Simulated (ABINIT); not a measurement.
# GaS (P6_3/mmc): G0W0 in ABINIT against the plane-wave cutoff, part 2 of 2

Aim: move the plane-wave cutoff of a G0W0 run on GaS (P6_3/mmc) over a wide range.

ABINIT 10.8.3; PBE and many-body steps on it, plane waves. Known limits of the many-body steps: not at the basis limit; exchange with frozen shells missing; no spin-orbit coupling; coarse k mesh.

So far. Step 5 (Empty states on the mesh, 3×3×1 mesh, 149 bands): On this mesh the gap is 1.651 eV. Step 6 (Screening, 3×3×1 mesh, 137 bands, screening to 106.1 eV): Local fields lower ε∞ by 13 %. On a Γ-centred mesh this coarse the value itself is usually too large, while a short band sum pulls it down.

## 8. Screening, 3×3×1 mesh, 137 bands, screening to 106.1 eV

This step: RPA screening on PBE, plane waves, norm-conserving pseudopotentials.

Input file run.abi:

```
acell 3*1.0 Angstrom
rprim 
  3.585000000019 -0.000000000004 0.000000000000
  -1.792500000006 3.104701072586 0.000000000000
  0.000000000000 0.000000000000 15.500000000000
ntypat 2
znucl 31 16
natom 8
typat 1 1 1 1 2 2 2 2
xred 
  0.333333333333 0.666666666667 0.170000000000
  0.666666666667 0.333333333333 0.670000000000
  0.333333333333 0.666666666667 0.330000000000
  0.666666666667 0.333333333333 0.830000000000
  0.333333333333 0.666666666667 0.600000000000
  0.666666666667 0.333333333333 0.100000000000
  0.333333333333 0.666666666667 0.900000000000
  0.666666666667 0.333333333333 0.400000000000
pp_dirpath "pseudos"
pseudos "Ga.upf, S.upf"
ecut 29
ngkpt 3 3 1
nshiftk 1
shiftk 0 0 0
kptopt 1
chksymbreak 0
istwfk *1
occopt 1
irdwfk 1
optdriver 3
nband 137
ecuteps 3.9
inclvkb 2
awtr 1
symchi 1
indata_prefix "in"
outdata_prefix "out"
tmpdata_prefix "tmp"
```

Started as:

```sh
OMP_NUM_THREADS=1 mpirun -n 8 abinit run.abi > log
```

Numbers of over 12 decimals in the logs are rounded to 6 here.

Output:

```text
.Version 10.8.3 of ABINIT. v10.8.2 released Aug 2026.

 Symmetries : space group P6_3/m m c (#194); Bravais hP (primitive hexag.)
[... echo of the input left out ...]
== DATASET  1 ==================================================================
-   mpi_nproc: 8, omp_nthreads: 1 (-1 if OMP is not activated)

--- !DatasetInfo
iteration_state: {dtset: 1, }
dimensions: {natom: 8, nkpt: 3, mband: 137, nsppol: 1, nspinor: 1, nspden: 1, mpw: 8741, }
cutoff_energies: {ecut:  29.0, pawecutdg:  -1.0, }
electrons: {nelect:   7.60000000E+01, charge:   0.00000000E+00, occopt:   1.00000000E+00, tsmear:   1.00000000E-02, }

 SCREENING: Calculation of the susceptibility and dielectric matrices

 Based on a program developped by R.W. Godby, V. Olevano, G. Onida, and L. Reining.
 Incorporated in ABINIT by V. Olevano, G.-M. Rignanese, and M. Torrent.
.Using double precision arithmetic ; gwpc =  8

[... cell and pseudopotentials left out ...]
--------------------------------------------------------------------------------

 ==== K-mesh for the wavefunctions ====
 Number of points in the irreducible wedge :     3
[... list of points left out ...]
 Together with 24 symmetry operations and time-reversal symmetry
 yields     9 points in the full Brillouin Zone.

 ==== Q-mesh for the screening function ====
 Number of points in the irreducible wedge :     3
[... list of points left out ...]
 Together with 24 symmetry operations and time-reversal symmetry
 yields     9 points in the full Brillouin Zone.

 setmesh: FFT mesh size selected  =    20x   20x  100
          total number of points  =        40000

 vcoul_init : cutoff-mode = AUXILIARY_FUNCTION
 q-points for optical limit:   1
     1)      0.000010    0.000020    0.000030

- screening: taking advantage of time-reversal symmetry
- Maximum band index for partially occupied states nbvw = 38
- Remaining bands to be divided among processors   nbcw = 99
- Number of bands treated by each node ~12

 Number of electrons calculated from density =   76.0000; Expected =   76.0000
 average of density, n =  0.065279
 r_s =    1.5407
 omega_plasma =   24.6458 [eV]

 calculating chi0 at frequencies [eV] :
  1    0.000000E+00    0.000000E+00
  2    0.000000E+00    2.464585E+01

--------------------------------------------------------------------------------
  q-point number  1        q = ( 0.000000, 0.000000, 0.000000) [r.l.u.]
--------------------------------------------------------------------------------
[... chi0 elements left out ...]
 For q-point:  0.000010 0.000020 0.000030
  dielectric constant =   9.6758
  dielectric constant without local fields =  11.0702

  Average fulfillment of the sum rule on Im[epsilon] for q-point    1 :     46.79  [%]
[... wings left out ...]
  q-point number  2        q = ( 0.333333, 0.000000, 0.000000) [r.l.u.]
--------------------------------------------------------------------------------
[... chi0 elements left out ...]
  Average fulfillment of the sum rule on Im[epsilon] for q-point    2 :     43.19  [%]

 [... 1 further q-points ...]
```

Elapsed: 27 s, on 8 MPI ranks of AMD EPYC 7R43, shared host; peak memory 2.2 GiB.

This step gave:

- ε∞ with local fields, on this mesh, along the program's q direction: 9.676
- the same without local fields: 11.07
- plasma frequency: 24.65 eV
- plane waves in the screening matrix: 393

## 9. 29 Ha

The self-energy is evaluated for the states that the input lists, and the levels follow from it, in one-shot runs by the linearised quasiparticle equation.

This step: G0W0 on PBE, plane waves, norm-conserving pseudopotentials.

run.abi, as its differences from that of step 8:

```diff
@@ -29,8 +29,15 @@
 irdwfk 1
-optdriver 3
+optdriver 4
 nband 137
+gwcalctyp 0
+ecutsigx 29
+symsigma 1
+nkptgw 1
+kptgw 
+  0.0000000000 0.0000000000 0.0000000000
+bdgw 
+  36 40
 ecuteps 3.9
-inclvkb 2
-awtr 1
-symchi 1
+irdscr 1
+ppmodel 1
 indata_prefix "in"
```

Output:

```text
.Version 10.8.3 of ABINIT. v10.8.2 released Aug 2026.

 Symmetries : space group P6_3/m m c (#194); Bravais hP (primitive hexag.)
[... echo of the input left out ...]
== DATASET  1 ==================================================================
-   mpi_nproc: 8, omp_nthreads: 1 (-1 if OMP is not activated)

--- !DatasetInfo
iteration_state: {dtset: 1, }
dimensions: {natom: 8, nkpt: 3, mband: 137, nsppol: 1, nspinor: 1, nspden: 1, mpw: 8741, }
cutoff_energies: {ecut:  29.0, pawecutdg:  -1.0, }
electrons: {nelect:   7.60000000E+01, charge:   0.00000000E+00, occopt:   1.00000000E+00, tsmear:   1.00000000E-02, }

 SIGMA: Calculation of the GW corrections

 Based on a program developped by R.W. Godby, V. Olevano, G. Onida, and L. Reining.
 Incorporated in ABINIT by V. Olevano, G.-M. Rignanese, and M. Torrent.
.Using double precision arithmetic ; gwpc =  8

[... cell and pseudopotentials left out ...]
--------------------------------------------------------------------------------

 ==== K-mesh for the wavefunctions ====
 Number of points in the irreducible wedge :     3
[... list of points left out ...]
 Together with 24 symmetry operations and time-reversal symmetry
 yields     9 points in the full Brillouin Zone.

 ==== Q-mesh for screening function ====
 Number of points in the irreducible wedge :     3
[... list of points left out ...]
 Together with 24 symmetry operations and time-reversal symmetry
 yields     9 points in the full Brillouin Zone.

 vcoul_init : cutoff-mode = AUXILIARY_FUNCTION
 q-points for optical limit:   1
     1)      0.000010    0.000020    0.000030
 setmesh: FFT mesh size selected  =    30x   30x  144
          total number of points  =       129600

 Number of electrons calculated from density =   76.0000; Expected =   76.0000
[...]
number of q-points in IBZ                           3
 number of symmetry operations                      24
 number of k-points in BZ                            9
 number of q-points in BZ                            9
 number of frequencies for dSigma/dE                 9
 frequency step for dSigma/dE [eV]                0.25
 number of omega for Sigma on real axis              0
 max omega for Sigma on real axis  [eV]           0.00
 zcut for avoiding poles [eV]                     0.10

 EPSILON^-1 parameters (SCR file):
 dimension of the eps^-1 matrix on file            393
 dimension of the eps^-1 matrix used               393
 number of plane-waves for wavefunctions          8741
 number of bands                                   137
 number of q-points in IBZ                           3
 number of frequencies                               2
 number of real frequencies                          1
 number of imag frequencies                          1

 matrix elements of self-energy operator (all in [eV])

 Perturbative Calculation

--- !SelfEnergy_ee
iteration_state: {dtset: 1, }
kpoint     : [   0.000,    0.000,    0.000, ]
spin       : 1
KS_gap     :    1.646
QP_gap     :    2.548
Delta_QP_KS:    0.902
data: !SigmaeeData |
     Band     E0 <VxcDFT>   SigX SigC(E0)      Z dSigC/dE  Sig(E)    E-E0       E
       36   2.295 -13.989 -17.158   2.823   0.775  -0.289 -14.257  -0.268   2.027
       37   2.295 -13.989 -17.158   2.823   0.775  -0.289 -14.257  -0.268   2.027
       38   3.712 -13.126 -15.441   1.948   0.782  -0.278 -13.413  -0.288   3.425
       39   5.358 -12.236  -7.860  -3.603   0.796  -0.257 -11.621   0.615   5.973
       40   6.060 -12.639  -8.059  -3.660   0.790  -0.265 -11.911   0.728   6.787

== END DATASET(S) ==============================================================
================================================================================

 -outvars: echo values of variables after computation  --------
           etotal      0.0000000000E+00
            nband         137
             nkpt           3
          spgroup         194
 [... the other variables as echoed above ...]

 Calculation completed.
```

The job ended after 8.9 s (8 MPI ranks; peak memory 1.4 GiB).

Numbers from this step:

- G0W0 gap on the points computed: 2.548 eV
- starting gap on the mesh: 1.646 eV
- k of the valence top: 0, 0, 0
- k of the conduction bottom: 0, 0, 0
- Z at the valence top: 0.782
- Z at the conduction bottom: 0.796
- least direct G0W0 gap on the computed points: 2.548 eV

The gap on the mesh goes from 1.65 eV to 2.55 eV, a correction of +0.90 eV.

## 10. Screening, 3×3×1 mesh, 137 bands, screening to 106.1 eV

This step: RPA screening on PBE, plane waves, norm-conserving pseudopotentials.

run.abi, as its differences from that of step 9:

```diff
@@ -20,3 +20,3 @@
 pseudos "Ga.upf, S.upf"
-ecut 29
+ecut 36
 ngkpt 3 3 1
@@ -29,15 +29,8 @@
 irdwfk 1
-optdriver 4
+optdriver 3
 nband 137
-gwcalctyp 0
-ecutsigx 29
-symsigma 1
-nkptgw 1
-kptgw 
-  0.0000000000 0.0000000000 0.0000000000
-bdgw 
-  36 40
 ecuteps 3.9
-irdscr 1
-ppmodel 1
+inclvkb 2
+awtr 1
+symchi 1
 indata_prefix "in"
```

Output:

```text
.Version 10.8.3 of ABINIT. v10.8.2 released Aug 2026.

 Symmetries : space group P6_3/m m c (#194); Bravais hP (primitive hexag.)
[... echo of the input left out ...]
== DATASET  1 ==================================================================
-   mpi_nproc: 8, omp_nthreads: 1 (-1 if OMP is not activated)

--- !DatasetInfo
iteration_state: {dtset: 1, }
dimensions: {natom: 8, nkpt: 3, mband: 137, nsppol: 1, nspinor: 1, nspden: 1, mpw: 12039, }
cutoff_energies: {ecut:  36.0, pawecutdg:  -1.0, }
[...]
--------------------------------------------------------------------------------
[... chi0 elements left out ...]
 For q-point:  0.000010 0.000020 0.000030
  dielectric constant =   9.6682
  dielectric constant without local fields =  11.0619

  Average fulfillment of the sum rule on Im[epsilon] for q-point    1 :     46.74  [%]
[... wings left out ...]
  q-point number  2        q = ( 0.333333, 0.000000, 0.000000) [r.l.u.]
--------------------------------------------------------------------------------
[... chi0 elements left out ...]
  Average fulfillment of the sum rule on Im[epsilon] for q-point    2 :     43.15  [%]

 [... 1 further q-points ...]
```

Elapsed: 84 s, on 8 MPI ranks; peak memory 2.8 GiB; 11 min of CPU time.

Numbers from this step:

* ε∞ with local fields, on this mesh, along the program's q direction: 9.668
* the same without local fields: 11.06
* plasma frequency: 24.65 eV
* plane waves in the screening matrix: 393

## 11. 36 Ha

This step: G0W0 on PBE, plane waves, norm-conserving pseudopotentials.

run.abi, as its differences from that of step 10:

```diff
@@ -29,8 +29,15 @@
 irdwfk 1
-optdriver 3
+optdriver 4
 nband 137
+gwcalctyp 0
+ecutsigx 36
+symsigma 1
+nkptgw 1
+kptgw 
+  0.0000000000 0.0000000000 0.0000000000
+bdgw 
+  36 40
 ecuteps 3.9
-inclvkb 2
-awtr 1
-symchi 1
+irdscr 1
+ppmodel 1
 indata_prefix "in"
```

Output:

```text
.Version 10.8.3 of ABINIT. v10.8.2 released Aug 2026.

 Symmetries : space group P6_3/m m c (#194); Bravais hP (primitive hexag.)
[... echo of the input left out ...]
== DATASET  1 ==================================================================
-   mpi_nproc: 8, omp_nthreads: 1 (-1 if OMP is not activated)

--- !DatasetInfo
iteration_state: {dtset: 1, }
dimensions: {natom: 8, nkpt: 3, mband: 137, nsppol: 1, nspinor: 1, nspden: 1, mpw: 12039, }
cutoff_energies: {ecut:  36.0, pawecutdg:  -1.0, }
[...]
38   3.710 -13.127 -15.447   1.948   0.782  -0.278 -13.418  -0.291   3.419
       39   5.361 -12.227  -7.850  -3.605   0.796  -0.257 -11.613   0.614   5.975
       40   6.061 -12.630  -8.049  -3.662   0.790  -0.265 -11.904   0.727   6.788

== END DATASET(S) ==============================================================
================================================================================

 -outvars: echo values of variables after computation  --------
           etotal      0.0000000000E+00
            nband         137
             nkpt           3
          spgroup         194
 [... the other variables as echoed above ...]

 Calculation completed.
```

It took 17 s on 8 MPI ranks; peak memory 1.9 GiB.

This step gave:

```
G0W0 gap on the points computed              : 2.556 eV
starting gap on the mesh                     : 1.651 eV
k of the valence top                         : 0, 0, 0
k of the conduction bottom                   : 0, 0, 0
least direct G0W0 gap on the computed points : 2.556 eV
```

Against the run before, the gap moves by +0.008 eV.

## 12. Screening, 3×3×1 mesh, 137 bands, screening to 106.1 eV

This step: RPA screening on PBE, plane waves, norm-conserving pseudopotentials.

run.abi, as its differences from that of step 11:

```diff
@@ -20,3 +20,3 @@
 pseudos "Ga.upf, S.upf"
-ecut 36
+ecut 45
 ngkpt 3 3 1
@@ -29,15 +29,8 @@
 irdwfk 1
-optdriver 4
+optdriver 3
 nband 137
-gwcalctyp 0
-ecutsigx 36
-symsigma 1
-nkptgw 1
-kptgw 
-  0.0000000000 0.0000000000 0.0000000000
-bdgw 
-  36 40
 ecuteps 3.9
-irdscr 1
-ppmodel 1
+inclvkb 2
+awtr 1
+symchi 1
 indata_prefix "in"
```

Output:

```text
.Version 10.8.3 of ABINIT. v10.8.2 released Aug 2026.

 Symmetries : space group P6_3/m m c (#194); Bravais hP (primitive hexag.)
[... echo of the input left out ...]
== DATASET  1 ==================================================================
-   mpi_nproc: 8, omp_nthreads: 1 (-1 if OMP is not activated)

--- !DatasetInfo
iteration_state: {dtset: 1, }
dimensions: {natom: 8, nkpt: 3, mband: 137, nsppol: 1, nspinor: 1, nspden: 1, mpw: 16842, }
cutoff_energies: {ecut:  45.0, pawecutdg:  -1.0, }
[...]
--------------------------------------------------------------------------------
[... chi0 elements left out ...]
 For q-point:  0.000010 0.000020 0.000030
  dielectric constant =   9.6682
  dielectric constant without local fields =  11.0619

  Average fulfillment of the sum rule on Im[epsilon] for q-point    1 :     46.74  [%]
[... wings left out ...]
  q-point number  2        q = ( 0.333333, 0.000000, 0.000000) [r.l.u.]
--------------------------------------------------------------------------------
[... chi0 elements left out ...]
  Average fulfillment of the sum rule on Im[epsilon] for q-point    2 :     43.15  [%]

 [... 1 further q-points ...]
```

Wall time 47 s (8 MPI ranks); peak memory 3.7 GiB; 6.2 min of CPU time.

This step gave:

```yaml
eps_infinity_with_local_fields_on_this_mesh_along_the_program_s_q_direction: 9.668
the_same_without_local_fields: 11.06
plasma_frequency: 24.65 eV
plane_waves_in_the_screening_matrix: 393
```

## 13. 45 Ha

This step: G0W0 on PBE, plane waves, norm-conserving pseudopotentials.

run.abi, as its differences from that of step 12:

```diff
@@ -29,8 +29,15 @@
 irdwfk 1
-optdriver 3
+optdriver 4
 nband 137
+gwcalctyp 0
+ecutsigx 45
+symsigma 1
+nkptgw 1
+kptgw 
+  0.0000000000 0.0000000000 0.0000000000
+bdgw 
+  36 40
 ecuteps 3.9
-inclvkb 2
-awtr 1
-symchi 1
+irdscr 1
+ppmodel 1
 indata_prefix "in"
```

Output:

```text
.Version 10.8.3 of ABINIT. v10.8.2 released Aug 2026.

 Symmetries : space group P6_3/m m c (#194); Bravais hP (primitive hexag.)
[... echo of the input left out ...]
== DATASET  1 ==================================================================
-   mpi_nproc: 8, omp_nthreads: 1 (-1 if OMP is not activated)

--- !DatasetInfo
iteration_state: {dtset: 1, }
dimensions: {natom: 8, nkpt: 3, mband: 137, nsppol: 1, nspinor: 1, nspden: 1, mpw: 16842, }
cutoff_energies: {ecut:  45.0, pawecutdg:  -1.0, }
[...]
38   3.709 -13.127 -15.449   1.948   0.782  -0.278 -13.419  -0.292   3.417
       39   5.360 -12.227  -7.850  -3.605   0.796  -0.257 -11.613   0.614   5.974
       40   6.061 -12.631  -8.050  -3.662   0.790  -0.265 -11.904   0.726   6.787

== END DATASET(S) ==============================================================
================================================================================

 -outvars: echo values of variables after computation  --------
           etotal      0.0000000000E+00
            nband         137
             nkpt           3
          spgroup         194
 [... the other variables as echoed above ...]

 Calculation completed.
```

Wall time 12 s (8 MPI ranks); peak memory 2.3 GiB; 94 s of CPU time.

Numbers from this step:

```yaml
g0w0_gap_on_the_points_computed: 2.557 eV
starting_gap_on_the_mesh: 1.651 eV
k_of_the_valence_top: 0, 0, 0
k_of_the_conduction_bottom: 0, 0, 0
least_direct_g0w0_gap_on_the_computed_points: 2.557 eV
```

Against the run before, the gap moves by +0.001 eV.

## 14. Side by side

Times are wall times on 8 MPI ranks of AMD EPYC 7R43, shared host, good to a factor of about two. A run's time includes the screening step that it read.

```
  run   mesh  bands  screening cutoff (eV)  DFT gap (eV)  gap on the mesh (eV)  direct (eV)  ε∞ used     time
22 Ha  3×3×1    137                  106.1         1.528                 2.415        2.415     9.90     28 s
29 Ha  3×3×1    137                  106.1         1.646                 2.548        2.548     9.68     35 s
36 Ha  3×3×1    137                  106.1         1.651                 2.556        2.556     9.67  1.7 min
45 Ha  3×3×1    137                  106.1         1.651                 2.557        2.557     9.67     59 s
```

## 15. Results

```json
{"22 Ha": "2.415 eV", "29 Ha": "2.548 eV", "36 Ha": "2.556 eV", "45 Ha": "2.557 eV", "known limits": "not at the basis limit; exchange with frozen shells missing; no spin-orbit coupling; coarse k mesh"}
```

In words: The setting moved: plane-wave cutoff. From 22 Ha to 45 Ha the gap moves by +0.14 eV, for 2.1 times the time. It holds to 0.03 eV from 29 Ha on. Bands and screening cutoff are coupled, so a series along one setting does not show full convergence. Bands and cutoff are finite, so the gap is not at the basis limit. The miss can reach some tenths of an eV and take either sign; the mesh is an error of its own. In the G0W0 runs levels were corrected at 1 k point alone, so a gap called «on the mesh» is the least over those, and an edge elsewhere would be missed. The 3×3×1 mesh is coarse for this cell, which bears on the long-range parts of exchange and screening. The norm-conserving file of at least one element keeps a d shell over frozen s and p shells of the same row. Exchange with those shells is missing from the self-energy, an error of 0.3 to 0.9 eV in cases checked, whose sign depends on which edge lies on those atoms. The many-body steps are scalar-relativistic: spin-orbit coupling is not in them.

[Paths, hosts, dates, memory and timing lines, banners, echoed tables and standing remarks are left out of the program output.]

[Logs are printed without paths, hosts, clocks, repeated set-up lines and the standing remarks that a program may print on its own settings, such as how far it seeks lower states.]

[Runs of the session that timed out or met a known fault of the program may be left out.]

[Hosts, paths, dates, database ids (printed as entryN), source tags and the programs' standing remarks are cut or masked in the printed files.]

[G0W0 gaps are taken among the corrected bands and points alone; a level outside them can change the order at an edge.]

[Where the unnamed code stands beside ABINIT at settings called matched, ABINIT's density can come from a denser mesh and the files from another edition; pairs whose starting gaps differed by over 0.03 eV were left out, so agreement reads better than it is.]
